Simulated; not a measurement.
# V_C-V_C in C (Fd-3m), charge +2

Wanted: the geometry of V_C-V_C at charge +2 in C (Fd-3m), and the states that it brings. We take a cell of 128 host atoms with 2 C taken out.

Program: an electronic-structure code. Level of theory: plane-wave PAW DFT, PBEsol; relaxation and single points of a defect supercell at fixed charge in a uniform background. Results are calculated unless marked as measured.

### 1. The starting structure

The cell holds 126 atoms: 126 C. Its edges and angles: a = 10.052 Å, b = 10.052 Å, c = 10.052 Å, α = 60.0°, β = 60.0°, γ = 60.0°. It derives from C (space group Fd-3m). Nearest the centre at fractional (0.406, 0.531, 0.531): C54 at 1.94 Å, C53 at 1.94 Å, C84 at 1.94 Å, C83 at 1.94 Å, C77 at 1.94 Å, C60 at 1.94 Å, C76 at 2.63 Å, C55 at 2.63 Å. The cell carries charge +2.

Screening for the image-charge correction: ε∞ = 5.87, ε0 = 5.87, from a response run on this crystal (DFPT, PBEsol) at that run's own cell.

The cell's shortest repeat is 10.1 Å.

The total moment is held at 2 μB.

### 2. Relaxation, PBEsol

Random displacements of about 0.05 Å break the site symmetry at the start, so that the relaxation can reach a distorted minimum if there is one. Forces are taken at one point at (¼, ¼, ¼). The cell holds 2 electrons fewer than the neutral one, with a uniform background that keeps it neutral on the whole. The moment is locked at 2 μB to get this spin state; other moments, where tried, are runs of their own.

qp2_M2.relax/input.yaml

```yaml
crystal:
  lattice:
    - [0.0, 1.77688093, 1.77688093]
    - [1.77688093, 0.0, 1.77688093]
    - [1.77688093, 1.77688093, 0.0]
  atoms:
    - { symbol: C, position: [0.0, 0.0, 0.0] }
    - { symbol: C, position: [0.25, 0.25, 0.25] }
  supercell: [4, 4, 4]
  defects: [{ vacancy: 84 }, { vacancy: 53 }]
total_charge: 2
basis:
  ecutwfc: 420
  xc_grid: 2
hamiltonian:
  xc: pbesol
  pseudopotentials: { kind: paw, paw: { folder: soft_1 }, xc_functional: pbe }
kpoints:
  mp_grid: { grid: [1, 1, 1], shift: [0.25, 0.25, 0.25] }
magnetization:
  spin_polarized: true
  initial_magnetization: 2
  spin_locking: { lock_magnetization: hard }
scf:
  occupations: { method: fixed }
  max_iter: 60
output:
  forces: true
  charged_corrections:
    epsilon: 5.87
    static_epsilon: 5.87
    defect_position: [0.40625, 0.53125, 0.53125]
relax:
  f_tol: 0.02
  max_steps: 80
  random_displacement: { amplitude: 0.05, seed: 48 }
checkpoint:
  write: "../qp2_M2.relax.run"
  compress: false
  write_wavefunctions: true
  write_every: 100000
```

Launch:

```bash
$ dft run input.yaml --threads 4 --pin off --max-ram 15073MiB --backend cpu --events-out ev --progress --plain --runs-dir out
```

Numbers of over 12 decimals in the logs are rounded to 6 here.

The log of the run:

```text
[... repeated set-up lines and file paths are left out, and long positions are rounded to six places ...]
Engine: dft, aarch64-unknown-linux-gnu
Pseudopotentials: kind: paw
Pseudopotential: C, paw, valence charge 4, recommended cutoff 420 eV (normal), soft_1/C.paw
Functional definition: PBEsol
  exchange = pbesol_x
  correlation = pbesol_c
Crystal: 126 atoms, lattice volume = 718.100 Å³
Basis set: ecut = 420 eV, 14163 PW (Γ), exchange–correlation on 144×144×144 points (8 copies of the dense FFT grid, shifted against one another)
Bands: 378, of which v1, the nominal top of the filled ones, is band 251 counted from 1 (250 counted from 0)
Symmetry: 1 space group operations
k-points: 1
Non-local potential: C, projectors of the file, l = 0: 2, l = 1: 2, l = 2: 1
PAW form: soft (Blöchl's): semilocal exchange-correlation on the pseudo side does not see the compensation charge
PAW frozen core: C, regenerated for the run's functional, and the local potential with it (the file was generated under x = pbe(κ = 0.804, μ = 0.219515), c = pbe(β = 0.066725))
PAW one-centre angular grid: C, 110 points (default); XC on 64 Gauss nodes
Initial density: superposition of atomic densities (chi_scale 0.1, normalization cell)
Starting moments: Σ|m| = 2 μB on 126 of 126 sites
Initial wavefunctions: pseudopotential atomic-orbital guess
Functional: x = pbesol(κ = 0.804, μ = 0.123457), c = pbesol(β = 0.046)
SCF iter   1: F=—  HF=-31124.700736 eV  |F-HF|=—  |Δ(HF+E_count)|=         —  Δρ=6.95e-2 (↑6.94e-2 ↓6.95e-2)  dr2=9.95e1  dr2_m=1.20e-1  M=2.000 μB ∫|m|=2.001 μB  β_m=0.30  ethr=3.10e-3  ⟨swp⟩=5.0  Hψ=2558  notcnv=0  defer=248
preconditioner: auto → Resta (q_TF=auto, 2.570 Å⁻¹)  ε∞=4.3  [insulator: Δε(μ)=0.030 eV  Ē_g=17.059 eV  n_scr=180 (ndim 8)  ℏωp=31.0 eV  f_vac=0.000  ε∞_Penn≈4.3]
spin=Collinear: Resta preconditioning applied to the charge; magnetization (m = ρ↑ − ρ↓) channel mixes plain (no charge-response kernel on spin).
SCF iter   2: F=—  HF=-31106.686682 eV  |F-HF|=—  |Δ(HF+E_count)|=    1.80e1  Δρ=5.04e-2 (↑5.04e-2 ↓5.01e-2)  dr2=5.20e1  dr2_m=9.65e-2  M=2.000 μB ∫|m|=2.005 μB  β_m=0.65  ethr=3.10e-3  ⟨swp⟩=3.0  Hψ=1280  notcnv=0  defer=248
SCF iter   3: F=—  HF=-31088.971587 eV  |F-HF|=—  |Δ(HF+E_count)|=    1.77e1  Δρ=2.14e-2 (↑2.14e-2 ↓1.31e-2)  dr2=1.22e1  dr2_m=1.71e-1  M=2.000 μB ∫|m|=2.129 μB  β_m=0.53  ethr=3.10e-3  ⟨swp⟩=3.0  Hψ=1155  notcnv=0  defer=250
SCF iter   4: F=—  HF=-31086.976854 eV  |F-HF|=—  |Δ(HF+E_count)|=    1.99e0  Δρ=8.23e-3 (↑8.23e-3 ↓3.96e-3)  dr2=1.11e0  dr2_m=5.33e-2  M=2.000 μB ∫|m|=2.092 μB  β_m=0.73  ethr=2.43e-3  ⟨swp⟩=2.5  Hψ=804  notcnv=0  defer=250
SCF iter   5: F=—  HF=-31087.052304 eV  |F-HF|=—  |Δ(HF+E_count)|=   7.54e-2  Δρ=5.50e-3 (↑5.50e-3 ↓2.73e-3)  dr2=6.83e-1  dr2_m=1.68e-2  M=2.000 μB ∫|m|=2.162 μB  β_m=0.60  ethr=2.21e-4  ⟨swp⟩=3.0  Hψ=830  notcnv=0  defer=250
SCF iter   6: F=—  HF=-31086.994436 eV  |F-HF|=—  |Δ(HF+E_count)|=   5.79e-2  Δρ=1.60e-3 (↑1.60e-3 ↓1.13e-3)  dr2=5.69e-2  dr2_m=1.07e-3  M=2.000 μB ∫|m|=2.117 μB  β_m=0.67  ethr=1.36e-4  ⟨swp⟩=2.5  Hψ=544  notcnv=0  defer=250
SCF iter   7: F=—  HF=-31086.995230 eV  |F-HF|=—  |Δ(HF+E_count)|=   7.94e-4  Δρ=7.52e-4 (↑7.52e-4 ↓4.18e-4)  dr2=6.57e-3  dr2_m=1.11e-3  M=2.000 μB ∫|m|=2.106 μB  β_m=0.67  ethr=1.13e-5  ⟨swp⟩=3.5  Hψ=825  notcnv=0  defer=250
SCF iter   8: F=—  HF=-31086.995944 eV  |F-HF|=—  |Δ(HF+E_count)|=   7.14e-4  Δρ=5.77e-4 (↑5.77e-4 ↓1.50e-4)  dr2=2.76e-3  dr2_m=7.23e-4  M=2.000 μB ∫|m|=2.103 μB  β_m=0.73  ethr=1.31e-6  ⟨swp⟩=3.0  Hψ=1157  notcnv=0  defer=249
SCF iter   9: F=—  HF=-31086.996450 eV  |F-HF|=—  |Δ(HF+E_count)|=   5.06e-4  Δρ=3.90e-4 (↑3.90e-4 ↓1.08e-4)  dr2=9.65e-4  dr2_m=3.77e-4  M=2.000 μB ∫|m|=2.101 μB  β_m=0.86  ethr=5.49e-7  ⟨swp⟩=2.0  Hψ=632  notcnv=0  defer=250
SCF iter  10: F=—  HF=-31086.997048 eV  |F-HF|=—  |Δ(HF+E_count)|=   5.98e-4  Δρ=1.85e-4 (↑1.85e-4 ↓1.04e-4)  dr2=3.03e-4  dr2_m=1.08e-4  M=2.000 μB ∫|m|=2.095 μB  β_m=0.91  ethr=1.92e-7  ⟨swp⟩=2.5  Hψ=990  notcnv=0  defer=250
SCF iter  11: F=—  HF=-31086.997298 eV  |F-HF|=—  |Δ(HF+E_count)|=   2.51e-4  Δρ=2.12e-4 (↑2.12e-4 ↓5.02e-5)  dr2=4.06e-4  dr2_m=9.55e-5  M=2.000 μB ∫|m|=2.093 μB  β_m=0.94  ethr=6.04e-8  ⟨swp⟩=3.0  Hψ=1034  notcnv=0  defer=250
SCF iter  12: F=—  HF=-31086.997478 eV  |F-HF|=—  |Δ(HF+E_count)|=   1.80e-4  Δρ=1.14e-4 (↑1.14e-4 ↓3.47e-5)  dr2=1.48e-4  dr2_m=2.48e-5  M=2.000 μB ∫|m|=2.091 μB  β_m=0.85  ethr=6.04e-8  ⟨swp⟩=3.0  Hψ=1058  notcnv=0  defer=250
SCF iter  13: F=—  HF=-31086.997506 eV  |F-HF|=—  |Δ(HF+E_count)|=   2.79e-5  Δρ=5.50e-5 (↑5.50e-5 ↓4.04e-5)  dr2=4.41e-5  dr2_m=9.96e-6  M=2.000 μB ∫|m|=2.091 μB  β_m=0.91  ethr=2.95e-8  ⟨swp⟩=2.5  Hψ=964  notcnv=0  defer=250
SCF iter  14: F=—  HF=-31086.997523 eV  |F-HF|=—  |Δ(HF+E_count)|=   1.71e-5  Δρ=1.90e-5 (↑1.82e-5 ↓1.90e-5)  dr2=7.34e-6  dr2_m=1.04e-6  M=2.000 μB ∫|m|=2.091 μB  β_m=0.81  ethr=1.99e-9  ⟨swp⟩=2.0  Hψ=2266  notcnv=0
SCF iter  15: F=—  HF=-31086.997523 eV  |F-HF|=—  |Δ(HF+E_count)|=   7.35e-9  Δρ=2.69e-5 (↑2.69e-5 ↓3.58e-6)  dr2=8.04e-6  dr2_m=1.26e-6  M=2.000 μB ∫|m|=2.091 μB  β_m=0.69  ethr=1.46e-9  ⟨swp⟩=3.0  Hψ=1491  notcnv=0
SCF iter  16: F=-31086.997525 eV  HF=-31086.997525 eV  |F-HF|=9.29e-8  |Δ(HF+E_count)|=   1.61e-6  Δρ=3.28e-6 (↑2.23e-6 ↓3.28e-6)  dr2=1.65e-7  dr2_m=2.73e-8  M=2.000 μB ∫|m|=2.091 μB  ethr=1.46e-9  ⟨swp⟩=4.0  Hψ=1749  notcnv=0
SCF 1 converged in 16 iterations: F = -31086.997525 eV  dr2 = 1.65e-7
  greatest PAW one-centre occupation: 0.668 electrons in one spin orbital (limit 2), on the C atom at site 52 (counted from 0), in its partial waves of l = 0
relax step   1: F+E_penalty+E_count = -31086.99752494 eV  Δ(F+E_penalty+E_count) = +0.000e0 eV  max|allowed force component| = 3.690e0 eV/Å  Δτ_max = 0.0000 Å  (16 SCF iters, dr2 threshold 1.00e-5 eV, accepted)
[... the SCF cycles and remarks between the steps are left out from here to the last step ...]
relax step   2: F+E_penalty+E_count = -31093.20198755 eV  Δ(F+E_penalty+E_count) = -6.204e0 eV  max|allowed force component| = 1.825e0 eV/Å  Δτ_max = 0.1105 Å  (10 SCF iters, dr2 threshold 1.00e-4 eV, accepted)
relax step   3: F+E_penalty+E_count = -31094.60056203 eV  Δ(F+E_penalty+E_count) = -1.399e0 eV  max|allowed force component| = 2.360e-1 eV/Å  Δτ_max = 0.0529 Å  (8 SCF iters, dr2 threshold 1.00e-4 eV, accepted)
relax step   4: F+E_penalty+E_count = -31094.60215836 eV  Δ(F+E_penalty+E_count) = -1.596e-3 eV  max|allowed force component| = 2.433e-1 eV/Å  Δτ_max = 0.0268 Å  (11 SCF iters, dr2 threshold 3.48e-6 eV, accepted)
relax step   5: F+E_penalty+E_count = -31094.53238127 eV  Δ(F+E_penalty+E_count) = +6.978e-2 eV  max|allowed force component| = 2.994e-1 eV/Å  Δτ_max = 0.0518 Å  (10 SCF iters, dr2 threshold 3.70e-6 eV, rejected (line search))
relax step   6: F+E_penalty+E_count = -31094.61585891 eV  Δ(F+E_penalty+E_count) = -1.370e-2 eV  max|allowed force component| = 2.925e-2 eV/Å  Δτ_max = 0.0090 Å  (12 SCF iters, accepted)
SCF iter   1: F=—  HF=-31094.616804 eV  |F-HF|=—  |Δ(HF+E_count)|=         —  Δρ=7.96e-5 (↑7.94e-5 ↓7.96e-5)  dr2=1.37e-4  dr2_m=1.13e-6  M=2.000 μB ∫|m|=2.087 μB  β_m=0.30  ethr=1.70e-7  ⟨swp⟩=4.0  Hψ=1423  notcnv=0  defer=250
SCF iter   2: F=—  HF=-31094.616784 eV  |F-HF|=—  |Δ(HF+E_count)|=   2.08e-5  Δρ=5.38e-5 (↑5.27e-5 ↓5.38e-5)  dr2=4.75e-5  dr2_m=6.20e-7  M=2.000 μB ∫|m|=2.087 μB  β_m=0.52  ethr=2.73e-8  ⟨swp⟩=1.0  Hψ=772  notcnv=0  defer=240
SCF iter   3: F=—  HF=-31094.616070 eV  |F-HF|=—  |Δ(HF+E_count)|=   7.13e-4  Δρ=1.82e-5 (↑1.82e-5 ↓1.66e-5)  dr2=7.50e-6  dr2_m=1.14e-7  M=2.000 μB ∫|m|=2.087 μB  β_m=0.52  ethr=9.46e-9  ⟨swp⟩=2.0  Hψ=839  notcnv=0  defer=240
SCF iter   4: F=—  HF=-31094.616069 eV  |F-HF|=—  |Δ(HF+E_count)|=   1.24e-6  Δρ=5.44e-6 (↑5.44e-6 ↓4.24e-6)  dr2=5.37e-7  dr2_m=3.76e-8  M=2.000 μB ∫|m|=2.087 μB  β_m=0.55  ethr=1.49e-9  ⟨swp⟩=3.0  Hψ=998  notcnv=0  defer=240
iter 5 did not close the SCF: its close was put off for a magnetic moment that had not settled (scf_convergence_deferred on its scf_iter line)
SCF iter   5: F=-31094.616069 eV  HF=-31094.616069 eV  |F-HF|=1.07e-8  |Δ(HF+E_count)|=   3.97e-8  Δρ=2.27e-6 (↑2.27e-6 ↓1.64e-6)  dr2=5.11e-8  dr2_m=1.46e-8  M=2.000 μB ∫|m|=2.087 μB  β_m=0.72  ethr=1.99e-11  ⟨swp⟩=4.0  Hψ=1766  notcnv=0
iter 6 did not close the SCF: its close was put off for a magnetic moment that had not settled (scf_convergence_deferred on its scf_iter line)
SCF iter   6: F=-31094.616069 eV  HF=-31094.616069 eV  |F-HF|=1.17e-8  |Δ(HF+E_count)|=   1.89e-8  Δρ=1.05e-6 (↑1.05e-6 ↓9.09e-7)  dr2=1.93e-8  dr2_m=3.84e-9  M=2.000 μB ∫|m|=2.087 μB  β_m=0.72  ethr=1.02e-11  ⟨swp⟩=1.0  Hψ=1663  notcnv=0
iter 7 did not close the SCF: its close was put off for a magnetic moment that had not settled (scf_convergence_deferred on its scf_iter line)
SCF iter   7: F=-31094.616069 eV  HF=-31094.616069 eV  |F-HF|=7.97e-9  |Δ(HF+E_count)|=   4.83e-9  Δρ=1.22e-6 (↑1.22e-6 ↓4.34e-7)  dr2=1.33e-8  dr2_m=3.87e-9  M=2.000 μB ∫|m|=2.087 μB  β_m=0.74  ethr=3.84e-12  ⟨swp⟩=1.0  Hψ=1652  notcnv=0
iter 8 did not close the SCF: its close was put off for a magnetic moment that had not settled (scf_convergence_deferred on its scf_iter line)
SCF iter   8: F=-31094.616069 eV  HF=-31094.616069 eV  |F-HF|=1.82e-10  |Δ(HF+E_count)|=   3.31e-9  Δρ=6.18e-7 (↑6.18e-7 ↓2.97e-7)  dr2=1.36e-9  dr2_m=1.34e-9  M=2.000 μB ∫|m|=2.087 μB  β_m=0.87  ethr=2.65e-12  ⟨swp⟩=1.0  Hψ=1535  notcnv=0
SCF iter   9: F=-31094.616069 eV  HF=-31094.616069 eV  |F-HF|=3.17e-10  |Δ(HF+E_count)|=   3.43e-9  Δρ=2.72e-7 (↑2.72e-7 ↓1.39e-7)  dr2=6.34e-10  dr2_m=2.20e-10  M=2.000 μB ∫|m|=2.087 μB  ethr=1.00e-12  ⟨swp⟩=1.0  Hψ=1772  notcnv=0
SCF 7 converged in 9 iterations: F = -31094.616069 eV  dr2 = 6.34e-10
relax step   7: F+E_penalty+E_count = -31094.61606901 eV  Δ(F+E_penalty+E_count) = -2.101e-4 eV  max|allowed force component| = 8.559e-3 eV/Å  Δτ_max = 0.0013 Å  (9 SCF iters, accepted)
NSCF: frozen V_eff on 1 k-points
the band table was solved once a step of the walk had ended and its energy, with any forces and stress, was formed, with the checks that follow a solve (3734 applications of the Hamiltonian). They found nothing against the state; [...]
SCF converged after 9 iterations
Stability checked in part: among states of this total moment the steps that led to this state did not find it unstable. No probe was made; neither looks for a lower state of another moment (fixed_total_moment; see scf.lower_state_search)
Magnetization: 2.0000 μB (252.0000 up, 250.0000 down)
Absolute magnetization: 2.0905 μB (∫|ρ↑−ρ↓|, with the PAW one-centre terms)
Spin contamination: 0.0128 ħ² per cell (⟨S²⟩ above its minimum at these occupations)
Per-site moments (μB) at R_I (Å): [(0.00673412, 0.633627), (0.00570414, 0.633627), (0.00613818, 0.633841), [... 123 left out ...]
Free energy (F): -31094.616069 eV
Harris-Foulkes:  -31094.616069 eV  (|F-HF|=3.17e-10)
Internal energy: -31094.616069 eV  (E = F + TS)
E sigma→0 (E₀):  -31094.616069 eV
Fermi energy:    13.433426 (↑ 13.853795, ↓ 12.666845) eV
--- Per-component energies (eV) ---
  E_band       = 2085.025115
  E_kinetic    = 11264.466248
  E_local      = -7496.174447  (includes V_loc(G=0)·N_el)
  E_nonlocal   = 2891.915650
  E_hartree    = 1883.700845
  E_xc         = -5945.252169
  E_vxc        = -7363.221565  (∫ρ·V_xc dr)
  E_paw        = -12101.842417  (= ΣΔE_a)
  E_vpaw       = -979.364991  (= ΣTr[D̂ρ^β])
  E_aug_tail   = 0.002535  (compensation charges beyond the density's cutoff)
  E_ewald      = -21594.090973
  E_core_change = 2.658661  (= ΣΔE_core)
  E_smearing   = -0.000000  (= −TS)
  E_closure    = 0.000000  (closes the sum)
  E_deformation_potential = 42.935032  (in the stress; not in F)
  Σ components = -31094.616069   (vs F -31094.616069, Δ=0.00e0)
--- Forces (eV/Å), atoms counted from 1 ---
  atom   1  C      0.00062421    -0.00066526     0.00125998
  atom   2  C     -0.00071918    -0.00078211    -0.00079073
  [... 50 atoms left out ...]
  atom  53  C      0.00397982     0.00173345     0.00255137
  atom  54  C     -0.00081516     0.00517654    -0.00497669
  [... 5 atoms left out ...]
  atom  60  C      0.00175441    -0.00855928     0.00808268
  [... 16 atoms left out ...]
  atom  77  C     -0.00267609     0.00068506    -0.00221539
  atom  78  C      0.00165272    -0.00238292     0.00496332
  [... 4 atoms left out ...]
  atom  83  C      0.00253703     0.00235336    -0.00403636
  atom  84  C     -0.00122468     0.00022889     0.00028239
  atom  85  C      0.00086664     0.00336369     0.00006156
  [... 3 atoms left out ...]
  atom  89  C      0.00061082    -0.00111917     0.00287929
  [... 1 atom left out ...]
  atom  91  C      0.00302299    -0.00004186     0.00332220
  [... 35 atoms left out ...]
  max |Σ_I F_I| component: 8.25e-6 eV/Å
--- Charged-cell corrections in eV (Makov–Payne, q = +2.000 e, ε = 5.870) ---
  F (periodic)     = -31094.616069  (uncorrected; the corrections below are reported, never added to it)
  E_corr1          = +1.582420  (monopole, q²α_M/2εL)
  F Makov-Payne    = -31093.033649  (F + E_corr1; no measured alignment; for a localised charge, not one spread in a band: unchecked)
  no potential alignment in this run, which stands beside a crystal: run the host's input off dft write-host-input, and read the two finished runs by dft place-levels (neither reads a slab, a wire or a sheet, whose cell leaves a vacuum)
--- Band table (eV) ---
  k-point 0 ↑: bands = ["-8.2907", "-7.4358", "-6.9030", "-6.8604", [... 370 left out ...] "24.0268", "24.0662", "24.0776", "24.1126"]
  k-point 0 ↓: bands = ["-8.2705", "-7.4161", "-6.8864", "-6.8425", [... 370 left out ...] "24.0565", "24.0964", "24.1092", "24.1340"]
--- Relaxed structure (7 steps of the walk, 6 accepted, 0 SCFs on fresh bases) ---
  F+E_penalty+E_count = -31094.61606901 eV   max|allowed force component| = 8.559e-3 eV/Å
  atoms:
    - { symbol: C, position: [0.000112, 0.000169, -0.000144] }
    - { symbol: C, position: [0.061978, 0.062820, 0.062502] }
    [... 50 atoms left out ...]
    - { symbol: C, position: [0.244335, 0.495610, 0.495273] }
    - { symbol: C, position: [0.243268, 0.500261, 0.760957] }
    [... 5 atoms left out ...]
    - { symbol: C, position: [0.243276, 0.761238, 0.499950] }
    [... 16 atoms left out ...]
    - { symbol: C, position: [0.568614, 0.301662, 0.562451] }
    - { symbol: C, position: [0.499827, 0.256060, 0.744752] }
    [... 4 atoms left out ...]
    - { symbol: C, position: [0.568629, 0.562785, 0.301277] }
    - { symbol: C, position: [0.567529, 0.567342, 0.567040] }
    - { symbol: C, position: [0.499657, 0.500387, 0.747945] }
    [... 3 atoms left out ...]
    - { symbol: C, position: [0.499827, 0.745053, 0.255757] }
    [... 1 atom left out ...]
    - { symbol: C, position: [0.499664, 0.748245, 0.500071] }
    [... 35 atoms left out ...]
```

Run time: 5 min. Hardware: 4 threads of Arm Neoverse V2, shared host; peak memory 3.2 GiB; 19 min of CPU time.

Relaxation path:

```csv
step,energy less that of the first step (eV),largest force component (eV/Å)
1,0.0000,3.6904
2,-6.2045,1.8253
3,-7.6030,0.2360
4,-7.6046,0.2433
5,-7.5349,0.2994
6,-7.6183,0.0292
7,-7.6185,0.0086
```

Relaxation step 5 was tried and not accepted.

The atoms that moved most (Å, from the sites as typed, ahead of the random displacement, the mean shift of all atoms taken out):

```csv
atom,dx,dy,dz,length
C53,-0.066,-0.071,-0.071,0.120
C84,0.066,0.071,0.071,0.120
C83,-0.079,-0.033,0.046,0.097
C77,-0.078,0.046,-0.033,0.097
C54,0.079,0.033,-0.045,0.097
C60,0.078,-0.045,0.033,0.096
C48,-0.005,-0.043,0.036,0.056
C89,0.005,0.042,-0.036,0.056
```

The largest force component ends at 0.0086 eV/Å, within the tolerance of 0.02 eV/Å. The energy fell by 7.62 eV, counted from the randomly displaced start.

The atoms nearest to the centre after the run:

```csv
atom,distance (Å)
C77,2.027
C83,2.030
C54,2.030
C60,2.032
C84,2.047
C53,2.052
C78,2.573
C48,2.575
C89,2.576
C59,2.578
C85,2.608
C91,2.609
C76,2.610
C46,2.610
C55,2.611
C82,2.611
```

[end of part 1 of 2]

[Logs are printed without paths, hosts, clocks, repeated set-up lines and the standing remarks that a program may print on its own settings, such as how far it seeks lower states.]

[Hosts, paths, dates, database ids (printed as entryN), source tags and the programs' standing remarks are cut or masked in the printed files.]

[A defect's name tells the site on which it was built; relaxed atoms can leave that site.]

[For some hosts the program warned that the k-mesh of the response run may be too coarse for force constants and the static dielectric constant; such warnings are not shown here.]
